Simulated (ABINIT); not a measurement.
An input for ABINIT 10.8.3 (PbI2 (P-3m1)):

```
acell 3*1.0 Angstrom
rprim 
  4.554999999978 0.000000000005 0.000000000000
  -2.277499999993 3.944745714217 0.000000000000
  0.000000000000 0.000000000000 6.977000000000
ntypat 2
znucl 82 53
natom 3
typat 1 2 2
xred 
  0.000000000000 0.000000000000 0.000000000000
  0.333333333333 0.666666666667 0.265000000000
  0.666666666667 0.333333333333 0.735000000000
pp_dirpath "pseudos"
pseudos "Pb.upf, I.upf"
ecut 34
ngkpt 3 3 2
nshiftk 1
shiftk 0 0 0
kptopt 1
chksymbreak 0
istwfk *1
occopt 1
irdwfk 1
optdriver 4
nband 320
gwcalctyp 0
ecutsigx 34
symsigma 1
nkptgw 2
kptgw 
  0.0000000000 0.0000000000 0.5000000000
  0.0000000000 0.0000000000 0.0000000000
bdgw 
  34 39
  34 39
ecuteps 6
irdscr 1
ppmodel 1
indata_prefix "in"
outdata_prefix "out"
tmpdata_prefix "tmp"
```

```sh
OMP_NUM_THREADS=1 mpirun -n 4 abinit run.abi > log
```

Question: Estimate wall time and host memory on 4 MPI ranks of Arm Neoverse V1, shared host.

It took 98 s; on shared hardware allow 49 s to 3.3 min. Peak host memory was 2.2 GiB.

[Paths, hosts, dates, memory and timing lines, banners, echoed tables and standing remarks are left out of the program output.]

[Logs are printed without paths, hosts, clocks, repeated set-up lines and the standing remarks that a program may print on its own settings, such as how far it seeks lower states.]

[Runs of the session that timed out or met a known fault of the program may be left out.]

[Hosts, paths, dates, database ids (printed as entryN), source tags and the programs' standing remarks are cut or masked in the printed files.]

[G0W0 gaps are taken among the corrected bands and points alone; a level outside them can change the order at an edge.]

[Where the unnamed code stands beside ABINIT at settings called matched, ABINIT's density can come from a denser mesh and the files from another edition; pairs whose starting gaps differed by over 0.03 eV were left out, so agreement reads better than it is.]
